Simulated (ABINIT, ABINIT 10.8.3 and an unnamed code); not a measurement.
**Do two plane-wave codes agree on P2Ru (Pnnm)?**

Wanted: a cross-check of GW on P2Ru (Pnnm) between programs and kinds of potentials.

Program: ABINIT 10.8.3 and the unnamed code. Level of theory: LDA and many-body steps on it, plane waves. Results are calculated unless marked as measured.

## Step 1: The structure

It takes space group Pnnm (No. 58, orthorhombic). Conventional cell: a = 5.117 Å, b = 5.891 Å, c = 2.871 Å, α = 90.00°, β = 90.00°, γ = 90.00°. Nearest to P lie 1 P at 2.23 Å and 3 Ru at 2.35 to 2.37 Å. Nearest to Ru lie 6 P at 2.35 to 2.37 Å. Farther neighbours are not listed.

The cell and positions come from the Crystallography Open Database and are kept as given unless a step says otherwise.

## Step 2: Empty states on the mesh, 4×2×4 mesh, 447 bands

This step: ABINIT 10.8.3; DFT, LDA, plane waves, norm-conserving pseudopotentials.

The sums over transitions need many empty states on a uniform mesh; this step solves for them.

run.abi reads:

```
acell 3*1.0 Angstrom
rprim 
  5.116900000000 0.000000000000 0.000000000000
  0.000000000000 5.891500000000 0.000000000000
  0.000000000000 0.000000000000 2.870900000000
ntypat 2
znucl 15 44
natom 6
typat 1 1 1 1 2 2
xred 
  0.161700000000 0.372700000000 0.000000000000
  0.838300000000 0.627300000000 0.000000000000
  0.661700000000 0.127300000000 0.500000000000
  0.338300000000 0.872700000000 0.500000000000
  0.000000000000 0.000000000000 0.000000000000
  0.500000000000 0.500000000000 0.500000000000
pp_dirpath "pseudos"
pseudos "P.upf, Ru.upf"
ecut 40
ngkpt 4 2 4
nshiftk 1
shiftk 0 0 0
kptopt 1
chksymbreak 0
iscf -2
irdden 1
istwfk *1
nband 447
nbdbuf 40
tolwfr 1e-09
nstep 60
prtvol 0
indata_prefix "in"
outdata_prefix "out"
tmpdata_prefix "tmp"
```

Run with:

```console
OMP_NUM_THREADS=1 mpirun -n 16 abinit run.abi > log
```

Numbers of over 12 decimals in the logs are rounded to 6 here.

What it wrote:

```text
.Version 10.8.3 of ABINIT. v10.8.2 released Aug 2026.

 Symmetries : space group Pn n m (# 58); Bravais oP (primitive ortho.)
[... echo of the input left out ...]
== DATASET  1 ==================================================================
-   mpi_nproc: 16, omp_nthreads: 1 (-1 if OMP is not activated)
-    --> not optimal distribution: autoparal keyword recommended in input file <--

--- !DatasetInfo
iteration_state: {dtset: 1, }
dimensions: {natom: 6, nkpt: 18, mband: 447, nsppol: 1, nspinor: 1, nspden: 1, mpw: 7104, }
cutoff_energies: {ecut:  40.0, pawecutdg:  -1.0, }
[...]
5.79848    5.80156    5.80304    5.80482    5.82078    5.82485    5.83085    5.83151
   5.84063    5.84535    5.85720    5.86755    5.87869    5.88330    5.88421    5.88658
   5.89022    5.92273    5.92417    5.92632    5.92934    5.94131    5.97159
 prteigrs : prtvol=0 or 1, do not print more k-points.

== END DATASET(S) ==============================================================
================================================================================

 -outvars: echo values of variables after computation  --------
            nband         447
             nkpt          18
          spgroup          58
 [... the other variables as echoed above ...]

 Calculation completed.
```

Run time: 6.4 min. Hardware: 16 MPI ranks of Arm Neoverse V2, shared host; peak memory 2 GiB.

Numbers from this step:

```yaml
gap: 0.4607 eV
k_of_the_valence_top: 0, 0.5, 0.5
k_of_the_conduction_bottom: 0, 0, 0.25
least_direct_gap: 1.336 eV
k_points_computed: 18
lowest_point_of_the_top_converged_band_above_the_valence_top: 138.2085 eV
```

On this mesh the gap is 0.461 eV.

The density comes from a self-consistent run that is not shown.

## Step 3: Screening, 4×2×4 mesh, 181 bands, screening to 176.9 eV

The RPA dielectric matrix is built and inverted for each q.

This step: RPA screening on LDA, plane waves, norm-conserving pseudopotentials.

run.abi, as its differences from that of step 2:

```diff
@@ -24,10 +24,11 @@
 chksymbreak 0
-iscf -2
-irdden 1
 istwfk *1
-nband 447
-nbdbuf 40
-tolwfr 1e-09
-nstep 60
-prtvol 0
+occopt 1
+irdwfk 1
+optdriver 3
+nband 181
+ecuteps 6.5
+inclvkb 2
+awtr 1
+symchi 1
 indata_prefix "in"
```

What it wrote:

```text
.Version 10.8.3 of ABINIT. v10.8.2 released Aug 2026.

 Symmetries : space group Pn n m (# 58); Bravais oP (primitive ortho.)
[... echo of the input left out ...]
== DATASET  1 ==================================================================
-   mpi_nproc: 16, omp_nthreads: 1 (-1 if OMP is not activated)

--- !DatasetInfo
iteration_state: {dtset: 1, }
dimensions: {natom: 6, nkpt: 18, mband: 181, nsppol: 1, nspinor: 1, nspden: 1, mpw: 7104, }
cutoff_energies: {ecut:  40.0, pawecutdg:  -1.0, }
electrons: {nelect:   5.20000000E+01, charge:   0.00000000E+00, occopt:   1.00000000E+00, tsmear:   1.00000000E-02, }

 SCREENING: Calculation of the susceptibility and dielectric matrices

 Based on a program developped by R.W. Godby, V. Olevano, G. Onida, and L. Reining.
 Incorporated in ABINIT by V. Olevano, G.-M. Rignanese, and M. Torrent.
.Using double precision arithmetic ; gwpc =  8

[... cell and pseudopotentials left out ...]
--------------------------------------------------------------------------------

 ==== K-mesh for the wavefunctions ====
 Number of points in the irreducible wedge :    18
[... list of points left out ...]
 Together with  8 symmetry operations and time-reversal symmetry
 yields    32 points in the full Brillouin Zone.

 ==== Q-mesh for the screening function ====
 Number of points in the irreducible wedge :    18
[... list of points left out ...]
 Together with  8 symmetry operations and time-reversal symmetry
 yields    32 points in the full Brillouin Zone.

 setmesh: FFT mesh size selected  =    48x   54x   30
          total number of points  =        77760

 vcoul_init : cutoff-mode = AUXILIARY_FUNCTION
 q-points for optical limit:   1
     1)      0.000010    0.000020    0.000030

- screening: taking advantage of time-reversal symmetry
- Maximum band index for partially occupied states nbvw = 26
- Remaining bands to be divided among processors   nbcw = 155
- Number of bands treated by each node ~9

 Number of electrons calculated from density =   52.0000; Expected =   52.0000
 average of density, n =  0.089034
 r_s =    1.3893
 omega_plasma =   28.7828 [eV]

 calculating chi0 at frequencies [eV] :
  1    0.000000E+00    0.000000E+00
  2    0.000000E+00    2.878283E+01

--------------------------------------------------------------------------------
  q-point number  1        q = ( 0.000000, 0.000000, 0.000000) [r.l.u.]
--------------------------------------------------------------------------------
[... chi0 elements left out ...]
 For q-point:  0.000010 0.000020 0.000030
  dielectric constant =  14.6052
  dielectric constant without local fields =  15.4881

  Average fulfillment of the sum rule on Im[epsilon] for q-point    1 :     73.83  [%]
[... wings left out ...]
  q-point number  2        q = ( 0.250000, 0.000000, 0.000000) [r.l.u.]
--------------------------------------------------------------------------------
[... chi0 elements left out ...]
  Average fulfillment of the sum rule on Im[epsilon] for q-point    2 :     82.69  [%]

 [... 16 further q-points ...]
```

Run time: 3.8 min. Hardware: 16 MPI ranks; peak memory 15 GiB; 61 min of CPU time.

Numbers from this step:

| Property | Result |
| --- | --- |
| ε∞ with local fields, on this mesh, along the program's q direction | 14.61 |
| the same without local fields | 15.49 |
| plasma frequency | 28.78 eV |
| plane waves in the screening matrix | 449 |

Local fields lower ε∞ by 6 %. On a Γ-centred mesh this coarse the value itself is usually too large, while a short band sum pulls it down.

## Step 4: ABINIT, norm-conserving, Godby-Needs plasmon pole

The self-energy is evaluated for the states that the input lists, and the levels follow from it, in one-shot runs by the linearised quasiparticle equation.

This step: G0W0 on LDA, plane waves, norm-conserving pseudopotentials.

run.abi, as its differences from that of step 3:

```diff
@@ -27,8 +27,19 @@
 irdwfk 1
-optdriver 3
+optdriver 4
 nband 181
+gwcalctyp 0
+ecutsigx 40
+symsigma 1
+nkptgw 3
+kptgw 
+  0.0000000000 0.5000000000 0.5000000000
+  0.0000000000 0.0000000000 0.2500000000
+  0.0000000000 0.0000000000 0.0000000000
+bdgw 
+  25 28
+  25 28
+  25 28
 ecuteps 6.5
-inclvkb 2
-awtr 1
-symchi 1
+irdscr 1
+ppmodel 1
 indata_prefix "in"
```

What it wrote:

```text
.Version 10.8.3 of ABINIT. v10.8.2 released Aug 2026.

 Symmetries : space group Pn n m (# 58); Bravais oP (primitive ortho.)
[... echo of the input left out ...]
== DATASET  1 ==================================================================
-   mpi_nproc: 16, omp_nthreads: 1 (-1 if OMP is not activated)

--- !DatasetInfo
iteration_state: {dtset: 1, }
dimensions: {natom: 6, nkpt: 18, mband: 181, nsppol: 1, nspinor: 1, nspden: 1, mpw: 7104, }
cutoff_energies: {ecut:  40.0, pawecutdg:  -1.0, }
electrons: {nelect:   5.20000000E+01, charge:   0.00000000E+00, occopt:   1.00000000E+00, tsmear:   1.00000000E-02, }

 SIGMA: Calculation of the GW corrections

 Based on a program developped by R.W. Godby, V. Olevano, G. Onida, and L. Reining.
 Incorporated in ABINIT by V. Olevano, G.-M. Rignanese, and M. Torrent.
.Using double precision arithmetic ; gwpc =  8

[... cell and pseudopotentials left out ...]
--------------------------------------------------------------------------------

 ==== K-mesh for the wavefunctions ====
 Number of points in the irreducible wedge :    18
[... list of points left out ...]
 Together with  8 symmetry operations and time-reversal symmetry
 yields    32 points in the full Brillouin Zone.

 ==== Q-mesh for screening function ====
 Number of points in the irreducible wedge :    18
[... list of points left out ...]
 Together with  8 symmetry operations and time-reversal symmetry
 yields    32 points in the full Brillouin Zone.

 vcoul_init : cutoff-mode = AUXILIARY_FUNCTION
 q-points for optical limit:   1
     1)      0.000010    0.000020    0.000030
 setmesh: FFT mesh size selected  =    60x   64x   32
          total number of points  =       122880

 Number of electrons calculated from density =   52.0000; Expected =   52.0000
 average of density, n =  0.089034
 r_s =    1.3893
 omega_plasma =   28.7828 [eV]

 === KS Band Gaps ===
  >>>> For spin  1
   Minimum direct gap =   1.3356 [eV], located at k-point      :   0.0000  0.5000  0.5000
   Fundamental gap    =   0.4606 [eV], Top of valence bands at :   0.0000  0.5000  0.5000
                                       Bottom of conduction at :   0.0000  0.0000  0.2500
 SIGMA fundamental parameters:
 PLASMON POLE MODEL  1
 number of plane-waves for SigmaX                 7043
 number of plane-waves for SigmaC and W            449
 number of plane-waves for wavefunctions          7043
 number of bands                                   181
 number of independent spin polarizations            1
 number of spinorial components                      1
 number of k-points in IBZ                          18
 number of q-points in IBZ                          18
 number of symmetry operations                       8
 number of k-points in BZ                           32
 number of q-points in BZ                           32
 number of frequencies for dSigma/dE                 9
 frequency step for dSigma/dE [eV]                0.25
 number of omega for Sigma on real axis              0
 max omega for Sigma on real axis  [eV]           0.00
 zcut for avoiding poles [eV]                     0.10

 EPSILON^-1 parameters (SCR file):
 dimension of the eps^-1 matrix on file            449
 dimension of the eps^-1 matrix used               449
 number of plane-waves for wavefunctions          7043
 number of bands                                   181
 number of q-points in IBZ                          18
 number of frequencies                               2
 number of real frequencies                          1
 number of imag frequencies                          1

 matrix elements of self-energy operator (all in [eV])

 Perturbative Calculation

--- !SelfEnergy_ee
iteration_state: {dtset: 1, }
kpoint     : [   0.000,    0.500,    0.500, ]
spin       : 1
KS_gap     :    1.336
QP_gap     :    2.464
Delta_QP_KS:    1.128
data: !SigmaeeData |
     Band     E0 <VxcDFT>   SigX SigC(E0)      Z dSigC/dE  Sig(E)    E-E0       E
       25  10.503 -13.249 -14.822   1.235   0.797  -0.255 -13.518  -0.269  10.234
       26  10.503 -13.249 -14.822   1.235   0.797  -0.255 -13.518  -0.269  10.234
       27  11.838 -19.937 -15.807  -3.016   0.772  -0.295 -19.078   0.860  12.698
       28  11.838 -19.937 -15.807  -3.016   0.772  -0.295 -19.078   0.860  12.698

--- !SelfEnergy_ee
iteration_state: {dtset: 1, }
kpoint     : [   0.000,    0.000,    0.250, ]
spin       : 1
KS_gap     :    1.342
QP_gap     :    2.030
Delta_QP_KS:    0.688
data: !SigmaeeData |
     Band     E0 <VxcDFT>   SigX SigC(E0)      Z dSigC/dE  Sig(E)    E-E0       E
       25   9.444 -16.029 -17.715   1.930   0.786  -0.272 -15.837   0.191   9.635
       26   9.621 -14.830 -16.920   2.035   0.786  -0.273 -14.873  -0.043   9.577
[...]
--- !SelfEnergy_ee
iteration_state: {dtset: 1, }
kpoint     : [   0.000,    0.000,    0.000, ]
spin       : 1
KS_gap     :    1.832
QP_gap     :    1.317
Delta_QP_KS:   -0.515
data: !SigmaeeData |
     Band     E0 <VxcDFT>   SigX SigC(E0)      Z dSigC/dE  Sig(E)    E-E0       E
[...]
26  10.237 -20.759 -24.117   4.073   0.765  -0.308 -20.212   0.547  10.784
       27  12.069 -12.396  -8.812  -3.544   0.792  -0.263 -12.365   0.032  12.100
       28  13.580 -12.538  -8.136  -4.343   0.785  -0.274 -12.492   0.046  13.626

== END DATASET(S) ==============================================================
================================================================================

 -outvars: echo values of variables after computation  --------
           etotal      0.0000000000E+00
            nband         181
             nkpt          18
          spgroup          58
 [... the other variables as echoed above ...]

 Calculation completed.
```

Wall time 28 s (16 MPI ranks); peak memory 9.4 GiB.

Numbers from this step:

| Quantity | Value |
| --- | --- |
| G0W0 gap on the points computed | 0.8230 eV |
| starting gap on the mesh | 0.4607 eV |
| k of the valence top | 0, 0, 0 |
| k of the conduction bottom | 0, 0, 0.25 |
| Z at the valence top | 0.765 |
| Z at the conduction bottom | 0.778 |
| least direct G0W0 gap on the computed points | 1.316 eV |

The gap on the mesh goes from 0.46 eV to 0.82 eV, a correction of +0.36 eV.

(Part 1 of 2 ends here.)

[Paths, hosts, dates, memory and timing lines, banners, echoed tables and standing remarks are left out of the program output.]

[Logs are printed without paths, hosts, clocks, repeated set-up lines and the standing remarks that a program may print on its own settings, such as how far it seeks lower states.]

[Runs of the session that timed out or met a known fault of the program may be left out.]

[Hosts, paths, dates, database ids (printed as entryN), source tags and the programs' standing remarks are cut or masked in the printed files.]

[G0W0 gaps are taken among the corrected bands and points alone; a level outside them can change the order at an edge.]

[Where the unnamed code stands beside ABINIT at settings called matched, ABINIT's density can come from a denser mesh and the files from another edition; pairs whose starting gaps differed by over 0.03 eV were left out, so agreement reads better than it is.]
